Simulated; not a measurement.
# One crystal, many levels of theory: As2O3 (layers cut from the bulk crystal)

Which level of theory is worth its cost for the gap of As2O3 (layers cut from the bulk crystal)?

Main program and level: unnamed code; density functionals, hybrids and G0W0, plane waves, PAW.

**1. Starting point**

The cell holds 10 atoms: 4 As and 6 O. Cell: a = 8.198 Å, b = 4.633 Å, c = 27.500 Å, α = 90.0°, β = 90.0°, γ = 90.0°. It derives from As2O3. Vacuum lies along c.

Coordinates:

```cif
data_structure
_symmetry_space_group_name_H-M 'P 1'
_symmetry_Int_Tables_number 1
_cell_length_a 8.1981
_cell_length_b 4.6332
_cell_length_c 27.5000
_cell_angle_alpha 90.000
_cell_angle_beta 90.000
_cell_angle_gamma 90.000
_cell_volume 1044.53
loop_
_atom_site_label
_atom_site_type_symbol
_atom_site_fract_x
_atom_site_fract_y
_atom_site_fract_z
_atom_site_occupancy
As1 As 0.94886 0.21167 0.46059 1
O2 O 0.16483 0.15167 0.46098 1
O3 O 0.87674 0.85430 0.47723 1
As4 As 0.52692 0.66545 0.48306 1
O5 O 0.47137 0.04413 0.48659 1
O6 O 0.34210 0.54413 0.51341 1
As7 As 0.28655 0.16545 0.51694 1
O8 O 0.93673 0.35430 0.52277 1
O9 O 0.64864 0.65167 0.53902 1
As10 As 0.86462 0.71167 0.53941 1
```

The structure was relaxed with PBE-D3(BJ). The runs that relaxed it are not among those shown. The Coulomb interaction is cut off across the vacuum.

**2. PBE on the 2×4×1 mesh**

The cheap functional maps the bands first; the places of the edges decide which points the dearer methods must see.

This step: DFT, PBE, plane waves, PAW; PAW set soft_1.

Input file input.yaml:

```yaml
crystal:
  lattice:
    - [8.1980609223, 0.0, 0.0]
    - [0.0, 4.6331609726, 0.0]
    - [0.0, 0.0, 27.5]
  atoms:
    - { symbol: As, position: [0.9488585396, 0.2116718492, 0.4605879414] }
    - { symbol: O, position: [0.1648331366, 0.1516713981, 0.4609818847] }
    - { symbol: O, position: [0.876744529, 0.8542996462, 0.4772318831] }
    - { symbol: As, position: [0.5269211592, 0.6654450571, 0.4830646558] }
    - { symbol: O, position: [0.4713715781, 0.0441320493, 0.4865871534] }
    - { symbol: O, position: [0.3421022779, 0.5441320493, 0.5134128466] }
    - { symbol: As, position: [0.2865526968, 0.1654450571, 0.5169353442] }
    - { symbol: O, position: [0.936729327, 0.3542996462, 0.5227681169] }
    - { symbol: O, position: [0.6486407194, 0.6516713981, 0.5390181153] }
    - { symbol: As, position: [0.8646153164, 0.7116718492, 0.5394120586] }
  periodic: [true, true, false]
kpoints:
  mp_grid: { grid: [2, 4, 1] }
  band_path:
    path: [[0, 0, 0], [0.5, 0, 0], [0.5, 0.5, 0], [0, 0.5, 0], [0, 0, 0]]
    npoints: 10
hamiltonian:
  xc: pbe
  pseudopotentials: { kind: paw, paw: { folder: soft_1 } }
scf:
  occupations: { method: fermi_dirac, width: 0.02 }
  n_extra_bands: 7
output:
  eigenvalues: true
  write_density: true
  write_potential: true
  elf: true
  volumetric_format: npy
```

Started as:

```bash
$ dft run input.yaml --threads 8 --pin off --max-ram 17510MiB --backend cpu --events-out ev --progress --plain --runs-dir out
```

Numbers of over 12 decimals in the logs are rounded to 6 here.

What it wrote:

```text
scf.n_extra_bands = 7 over 48 filled bands (N_el = 96.0): the run solves 55 bands
Engine: dft, aarch64-unknown-linux-gnu
Pseudopotentials: kind: paw
Pseudopotential: As, paw, valence charge 15, recommended cutoff 420 eV (normal), soft_1/As.paw
Pseudopotential: O, paw, valence charge 6, recommended cutoff 420 eV (normal), soft_1/O.paw
Functional definition: PBE
  parameter kappa = 0.804
  parameter beta = 0.066725
  exchange = pbe_x(kappa = kappa, mu = beta*pi^2/3)
  correlation = pbe_c(beta = beta)
Crystal: 10 atoms, lattice volume = 1044.531 Å³
Basis set: ecut = 420 eV, 20439 PW (Γ)
Bands: 55, of which v1, the nominal top of the filled ones, is band 48 counted from 1 (47 counted from 0)
Symmetry: 2 space group operations
Space group: P21 (ITA 4), of the structure as read, at distance tolerance 1.0e-4 Å
k-points: 6 of 8 (time reversal used)
Non-local potential: As, projectors of the file, l = 0: 2, l = 1: 2, l = 2: 3, l = 3: 1
Non-local potential: O, projectors of the file, l = 0: 2, l = 1: 2, l = 2: 1
PAW form: soft (Blöchl's): semilocal exchange-correlation on the pseudo side does not see the compensation charge
PAW one-centre angular grid: As, 590 points (default); XC on 64 Gauss nodes
PAW one-centre angular grid: O, 110 points (default); XC on 64 Gauss nodes
Initial density: superposition of atomic densities (neutral atoms: chi_scale 0, normalization atom)
Initial wavefunctions: pseudopotential atomic-orbital guess
Functional: x = pbe(κ = 0.804, μ = 0.219515), c = pbe(β = 0.066725)
SCF iter   1: F=—  HF=-22835.693849 eV  |F-HF|=—  |Δ(HF+E_count)|=         —  Δρ=5.79e-2  dr2=3.52e1  ethr=3.10e-3  ⟨swp⟩=9.3  Hψ=1368  notcnv=0
preconditioner: auto → Resta (q_TF=auto, 1.833 Å⁻¹)  ε∞=1.5  [insulator: Δε(μ)=5.175 eV  Ē_g=10.329 eV  σ=0.020 eV  W_gap=1.00  n_scr=122 (ndim 8)  ℏωp=7.6 eV  f_vac=0.803  D(μ)=0.00/eV (n_scr^D=0)  ε∞_Penn≈1.5  vacuum switching on, ρ_ref=7.7e-3 e/Å³]
SCF iter   2: F=—  HF=-22828.518536 eV  |F-HF|=—  |Δ(HF+E_count)|=    7.18e0  Δρ=3.79e-2  dr2=9.20e0  ethr=3.10e-3  ⟨swp⟩=4.2  Hψ=770  notcnv=0  defer=8
SCF iter   3: F=—  HF=-22826.371230 eV  |F-HF|=—  |Δ(HF+E_count)|=    2.15e0  Δρ=9.14e-3  dr2=4.97e-1  ethr=3.10e-3  ⟨swp⟩=3.8  Hψ=647  notcnv=0  defer=8
SCF iter   4: F=—  HF=-22826.336189 eV  |F-HF|=—  |Δ(HF+E_count)|=   3.50e-2  Δρ=4.21e-3  dr2=1.84e-1  ethr=5.18e-4  ⟨swp⟩=4.0  Hψ=636  notcnv=0  defer=8
SCF iter   5: F=—  HF=-22826.302119 eV  |F-HF|=—  |Δ(HF+E_count)|=   3.41e-2  Δρ=1.49e-3  dr2=2.15e-2  ethr=1.92e-4  ⟨swp⟩=3.0  Hψ=560  notcnv=0  defer=8
SCF iter   6: F=—  HF=-22826.297655 eV  |F-HF|=—  |Δ(HF+E_count)|=   4.46e-3  Δρ=3.44e-4  dr2=6.99e-4  ethr=2.24e-5  ⟨swp⟩=2.7  Hψ=525  notcnv=0  defer=8
SCF iter   7: F=—  HF=-22826.298001 eV  |F-HF|=—  |Δ(HF+E_count)|=   3.46e-4  Δρ=2.91e-4  dr2=7.78e-4  ethr=7.28e-7  ⟨swp⟩=3.0  Hψ=641  notcnv=0  defer=8
SCF iter   8: F=—  HF=-22826.297873 eV  |F-HF|=—  |Δ(HF+E_count)|=   1.28e-4  Δρ=5.25e-5  dr2=2.88e-5  ethr=7.28e-7  ⟨swp⟩=2.0  Hψ=461  notcnv=0  defer=8
SCF iter   9: F=—  HF=-22826.297984 eV  |F-HF|=—  |Δ(HF+E_count)|=   1.11e-4  Δρ=1.52e-5  dr2=1.81e-6  ethr=3.00e-8  ⟨swp⟩=2.7  Hψ=532  notcnv=0  defer=8
SCF iter  10: F=-22826.297984 eV  HF=-22826.297984 eV  |F-HF|=2.59e-8  |Δ(HF+E_count)|=   3.74e-7  Δρ=2.41e-6  dr2=5.23e-8  ethr=1.04e-10  ⟨swp⟩=15.0  Hψ=1683  notcnv=0
SCF 1 converged in 10 iterations: F = -22826.297984 eV  dr2 = 5.23e-8
[...]
NSCF: frozen V_eff on 41 k-points
WARN: The output density's exchange-correlation potential varies sharply where the density is thin. Do not read a vacuum level from v_tot or v_xc, or from such a field of the output density. On a cell that repeats whose density bears no net charge and no dipole along the vacuum's axis use v_es (v_loc + v_h of the components); under efield.dipole_correction with no amplitude use v_es + v_field, which holds any externa [...]
SCF converged after 10 iterations
Free energy (F): -22826.297984 eV
Harris-Foulkes:  -22826.297984 eV  (|F-HF|=2.59e-8)
Internal energy: -22826.297984 eV  (E = F + TS)
E sigma→0 (E₀):  -22826.297984 eV
Fermi energy:    -4.205467 eV
--- Per-component energies (eV) ---
  E_band       = -2406.719345
  E_kinetic    = 1391.647254
  E_local      = -140120.350445  (includes V_loc(G=0)·N_el)
  E_nonlocal   = -1250.023846
  E_hartree    = 69561.319580
  E_xc         = -705.292028
  E_vxc        = -834.951715  (∫ρ·V_xc dr)
  E_paw        = -9033.891799  (= ΣΔE_a)
  E_vpaw       = -715.718127  (= ΣTr[D̂ρ^β])
  E_aug_tail   = 0.004536  (compensation charges beyond the density's cutoff)
  E_ewald      = 57330.288763
  E_smearing   = -0.000000  (= −TS)
  E_closure    = -0.000000  (closes the sum)
  Σ components = -22826.297984   (vs F -22826.297984, Δ=0.00e0)
--- Band table (eV; the first three rows and the last of 6) ---
  k-point 0: bands = [... 44 lower, -7.4166, -7.0291, -6.8967, -6.1892, -2.1111, -1.8089 (-1.8089°), -1.6236 (-1.6236°), -1.1084 (-1.1084°), ... 3 higher]
  k-point 1: bands = [... 44 lower, -7.3643, -7.2366, -6.9513, -6.4594, -1.8741, -1.8707, -1.5879, -1.2889 (-1.2889°), ... 3 higher]
  k-point 2: bands = [... 44 lower, -7.4927, -7.4927, -6.7849, -6.7849, -1.7918, -1.7918, -1.5530, -1.5530, ... 3 higher]
  k-point 5: bands = [... 44 lower, -7.3173, -7.3173, -6.7871, -6.7871, -1.9957, -1.9957, -1.6361, -1.6361, ... 3 higher]
  ° read free of the cell's end (the report's vacuum.weakly_bound_levels)
```

Wall time 25 s (8 threads of Arm Neoverse V1, shared host); peak memory 3.4 GiB; 3.3 min of CPU time.

This step gave:

* filled bands: 48
* gap: 3.971 eV
* valence top at: Γ
* conduction bottom at: X
* least direct gap: 4.027 eV
* cell height: 27.5 Å
* thickness between outer atoms: 2.168 Å
* ionisation potential (top face): 6.189 eV
* electron affinity (top face): 2.218 eV

The gap is indirect, with the least direct gap 0.06 eV higher.

**3. PBE+SOC on the 2×4×1 mesh**

The many-body steps leave out spin-orbit coupling, so its effect is taken from a two-component run, with twice the bands.

This step: DFT, PBE with spin-orbit coupling, plane waves, PAW; PAW set soft_1.

Edit input.yaml of step 2 so:

```diff
@@ -20,10 +20,13 @@
   band_path:
-    path: [[0, 0, 0], [0.5, 0, 0], [0.5, 0.5, 0], [0, 0.5, 0], [0, 0, 0]]
-    npoints: 10
+    path: [[0.0, 0.0, 0.0], [0.5, 0.0, 0.0], [0.5, 0.5, 0.0], [0.0, 0.5, 0.0]]
+    npoints: 1
 hamiltonian:
   xc: pbe
-  pseudopotentials: { kind: paw, paw: { folder: soft_1 } }
+  pseudopotentials: { kind: paw_fr, paw: { folder: soft_1 } }
 scf:
-  occupations: { method: fermi_dirac, width: 0.02 }
-  n_extra_bands: 7
+  occupations: { method: fixed }
+  n_extra_bands: 14
+magnetization:
+  noncollinear: true
+  spin_orbit: true
 output:
```

What it wrote:

```text
[...]
non-collinear run that drives no moment, with spin-orbit: no starting moment large enough to seed its density (crystal.atoms[].spin), no starting occupations that ask for one, no magnetisation constraint and no magnetic field, so the semilocal B_xc is pinned to zero
Crystal: 10 atoms, lattice volume = 1044.531 Å³
Basis set: ecut = 420 eV, 20439 PW (Γ)
Bands: 110, of which v1, the nominal top of the filled ones, is band 96 counted from 1 (95 counted from 0)
Symmetry: 2 space group operations + 2 with time reversal
[...]
k-points: 6 of 8 (time reversal used)
Projection manifold: j_resolved (fully-relativistic pseudo-atomic orbitals)
[...]
site 6: m = (+0.0000, +0.0000, +0.0000) μB, |m| = 0.0000 μB  (R = 0.75 Å)
  site 7: m = (+0.0000, +0.0000, +0.0000) μB, |m| = 0.0000 μB  (R = 0.75 Å)
  site 8: m = (+0.0000, +0.0000, +0.0000) μB, |m| = 0.0000 μB  (R = 0.74 Å)
  site 9: m = (+0.0000, +0.0000, +0.0000) μB, |m| = 0.0000 μB  (R = 0.74 Å)
Free energy (F): -22826.796421 eV
[...]
Internal energy: -22826.796421 eV  (E = F + TS)
E sigma→0 (E₀):  -22826.796421 eV
Fermi energy:    -6.189904 eV
[...]
--- Band table (eV; the first three rows and the last of 6) ---
  k-point 0: bands = [... 92 lower, -6.8971, -6.8971, -6.1899, -6.1899, -2.1236, -2.1236, -1.8142 (-1.8142°), -1.8142 (-1.8142°), ... 10 higher]
  k-point 1: bands = [... 92 lower, -6.9541, -6.9505, -6.4616, -6.4584, -1.9085, -1.8985, -1.8743, -1.8505, ... 10 higher]
  k-point 2: bands = [... 92 lower, -6.7860, -6.7860, -6.7855, -6.7855, -1.8038, -1.8038, -1.7984, -1.7984, ... 10 higher]
  k-point 5: bands = [... 92 lower, -6.7963, -6.7963, -6.7795, -6.7795, -2.0166, -2.0166, -1.9910, -1.9910, ... 10 higher]
  ° read free of the cell's end (the report's vacuum.weakly_bound_levels)
[key lines of the parts left out:]
SCF converged after 11 iterations
Magnetization: |M| = 0.0000 μB,  M = (+0.0000, +0.0000, +0.0000) μB
```

Run time: 95 s. Hardware: 8 threads; peak memory 8.9 GiB; 12 min of CPU time.

This step gave:

```yaml
gap: 3.937 eV
valence_top_at: Γ
conduction_bottom_at: X
least_direct_gap: 3.994 eV
cell_height: 27.5 Å
thickness_between_outer_atoms: 2.168 Å
ionisation_potential_top_face: 6.190 eV
electron_affinity_top_face: 2.253 eV
```

The gap stands −0.03 eV against PBE.

**4. HSE06 on the 2×4×1 mesh**

The screened hybrid is the usual rung above semilocal functionals: a quarter of exact exchange, cut off beyond a few ångström.

This step: DFT, HSE06, plane waves, PAW; PAW set soft_1.

Edit input.yaml of step 3 so:

```diff
@@ -23,10 +23,7 @@
 hamiltonian:
-  xc: pbe
-  pseudopotentials: { kind: paw_fr, paw: { folder: soft_1 } }
+  xc: hse06
+  pseudopotentials: { kind: paw, paw: { folder: soft_1 } }
 scf:
   occupations: { method: fixed }
-  n_extra_bands: 14
-magnetization:
-  noncollinear: true
-  spin_orbit: true
+  n_extra_bands: 7
 output:
```

What it wrote:

```text
[...]
davidson cushion auto → on  (no smearing: the cushion is to keep the highest requested band from converging to the state above it; pin scf.eigensolver.cushion to override)
Crystal: 10 atoms, lattice volume = 1044.531 Å³
Basis set: ecut = 420 eV, 20439 PW (Γ)
Bands: 55, of which v1, the nominal top of the filled ones, is band 48 counted from 1 (47 counted from 0)
[... 1 set-up line as in the run before ...]
[...]
k-points: 6 of 8 (time reversal used)
[...]
k-point 0: bands = [... 44 lower, -8.5875, -8.0493, -7.7187, -6.9781, -1.6692, -1.3225, -1.0839, -0.6639, ... 3 higher]
  k-point 1: bands = [... 44 lower, -8.5131, -8.1246, -7.8660, -7.2716, -1.4326, -1.3775, -1.0749, -0.7860, ... 3 higher]
  k-point 2: bands = [... 44 lower, -8.5750, -8.5750, -7.6528, -7.6528, -1.3165, -1.3165, -1.0936, -1.0936, ... 3 higher]
  k-point 5: bands = [... 44 lower, -8.4446, -8.4446, -7.6617, -7.6617, -1.5374, -1.5374, -1.1631, -1.1631, ... 3 higher]
  the weakly bound empty levels are not read free of the cell's end (exact_exchange)
[key lines of the parts left out:]
Free energy (F): -22828.994413 eV
Fermi energy:    -6.978062 eV
```

Run time: 8.8 min. Hardware: 8 threads; peak memory 12 GiB.

This step gave:

| Quantity | Value |
| --- | --- |
| gap | 5.217 eV |
| valence top at | Γ |
| conduction bottom at | X |
| least direct gap | 5.278 eV |
| ionisation potential (top face) | 6.978 eV |
| electron affinity (top face) | 1.761 eV |

The gap stands +1.25 eV against PBE.

**5. G0W0@PBE, 2×4×1 mesh, 838 empty bands, screening to 50 eV, PAW set soft_1 files**

G0W0 replaces the xc potential by the self-energy, built once from these orbitals. Only a window of levels is corrected, while the sums run over the empty bands that the input names. This step takes PAW set soft_1 files.

This step: G0W0 on PBE, plane waves, PAW; PAW set soft_1.

Edit input.yaml of step 4 so:

```diff
@@ -19,7 +19,4 @@
   mp_grid: { grid: [2, 4, 1] }
-  band_path:
-    path: [[0.0, 0.0, 0.0], [0.5, 0.0, 0.0], [0.5, 0.5, 0.0], [0.0, 0.5, 0.0]]
-    npoints: 1
 hamiltonian:
-  xc: hse06
+  xc: pbe
   pseudopotentials: { kind: paw, paw: { folder: soft_1 } }
@@ -27,8 +24,8 @@
   occupations: { method: fixed }
-  n_extra_bands: 7
-output:
-  eigenvalues: true
-  write_density: true
-  write_potential: true
-  elf: true
-  volumetric_format: npy
+  convergence: { dr2_threshold: 1.0e-10 }
+gw:
+  n_empty_bands: 838
+  ecut_chi: 50.0
+  qp_bands: [v3, c3]
+  qp_kpoints: band_edges
+  screening: { model: contour_deformation }
```

What it wrote:

```text
[...]
Crystal: 10 atoms, lattice volume = 1044.531 Å³
Basis set: ecut = 420 eV, 20439 PW (Γ)
Bands: 58, of which v1, the nominal top of the filled ones, is band 48 counted from 1 (47 counted from 0)
[... 1 set-up line as in the run before ...]
[...]
k-points: 6 of 8 (time reversal used)
[...]
1    47     -6.9515   -23.1797     3.2799   -18.8079  0.7759    -8.0636    -8.0433  root
[...]
5    48     -6.7872   -22.8187     3.0999   -18.6278  0.7790    -7.8978    -7.8781  root
     5    49     -1.9958    -9.1613    -2.8609   -13.5896  0.8236    -0.3940    -0.4283  root
     5    50     -1.9958    -9.1613    -2.8609   -13.5896  0.8236    -0.3940    -0.4283  root
     5    51     -1.6362    -9.4644    -2.7940   -13.9080  0.8192     0.0555     0.0135  root
[key lines of the parts left out:]
SCF converged after 13 iterations
Free energy (F): -22826.297984 eV
Fermi energy:    -6.189344 eV
```

Wall time 13 min (8 threads); peak memory 11 GiB.

Numbers from this step:

- bands summed: 886
- plane waves in the screening matrix: 867
- G0W0 gap on the mesh: 6.590 eV
- k of the valence top: 0, 0, 0
- k of the conduction bottom: -0.5, 0, 0
- starting gap on the mesh: 3.971 eV
- least direct G0W0 gap on the computed points: 6.645 eV

The gap on the mesh goes from 3.97 eV to 6.59 eV, a correction of +2.62 eV, though a band edge has moved to another state.

**6. All levels together**

Times are wall times on 8 threads of Arm Neoverse V1, shared host, good to a factor of about two. G0W0 rows are gaps on the mesh, lowered by the amount that the mesh misses the start's edges, a rough step that assumes the same correction there, and left as they are where G0W0 moved an edge. Each GW time includes its own self-consistent start, and the row with a band path holds that path's cost.

```
   level   mesh  empty bands, cutoff  gap (eV)  least direct gap (eV)     time
     PBE  2×4×1                    -      3.97                   4.03     25 s
 PBE+SOC  2×4×1                    -      3.94                   3.99     95 s
   HSE06  2×4×1                    -      5.22                   5.28  8.8 min
G0W0@PBE  2×4×1           838, 50 eV      6.59                      -   13 min
```

**7. Outcome**

- PBE: 3.97 eV
- PBE+SOC: 3.94 eV
- HSE06: 5.22 eV
- G0W0@PBE: 6.59 eV (886 bands)
- how G0W0 is read: gap on the mesh, lowered by the amount that the mesh misses the start's edges, a rough step that assumes the same correction there
- known limits: not at the basis limit; coarse mesh for a sheet; no spin-orbit coupling

**Reading.** No functional comes within 0.25 eV of G0W0@PBE. Of the functionals, HSE06 lies nearest G0W0@PBE (−1.37 eV). Spin-orbit coupling changes the PBE gap by −0.03 eV; only rows marked SOC hold it. G0W0 puts an edge on another state, which the coupling can shift by another amount. Bands and cutoff are finite, so the gap is not at the basis limit. The miss can reach some tenths of an eV and take either sign; the mesh is an error of its own. The mesh in the plane is coarse for a sheet; gap and any exciton binding can still move on denser ones.

[Paths, hosts, dates, memory and timing lines, banners, echoed tables and standing remarks are left out of the program output.]

[Logs are printed without paths, hosts, clocks, repeated set-up lines and the standing remarks that a program may print on its own settings, such as how far it seeks lower states.]

[Runs of the session that timed out or met a known fault of the program may be left out.]

[Cells called generated may have been cut or substituted from an entry of the Crystallography Open Database or the Materials Project.]

[Hosts, paths, dates, database ids (printed as entryN), source tags and the programs' standing remarks are cut or masked in the printed files.]
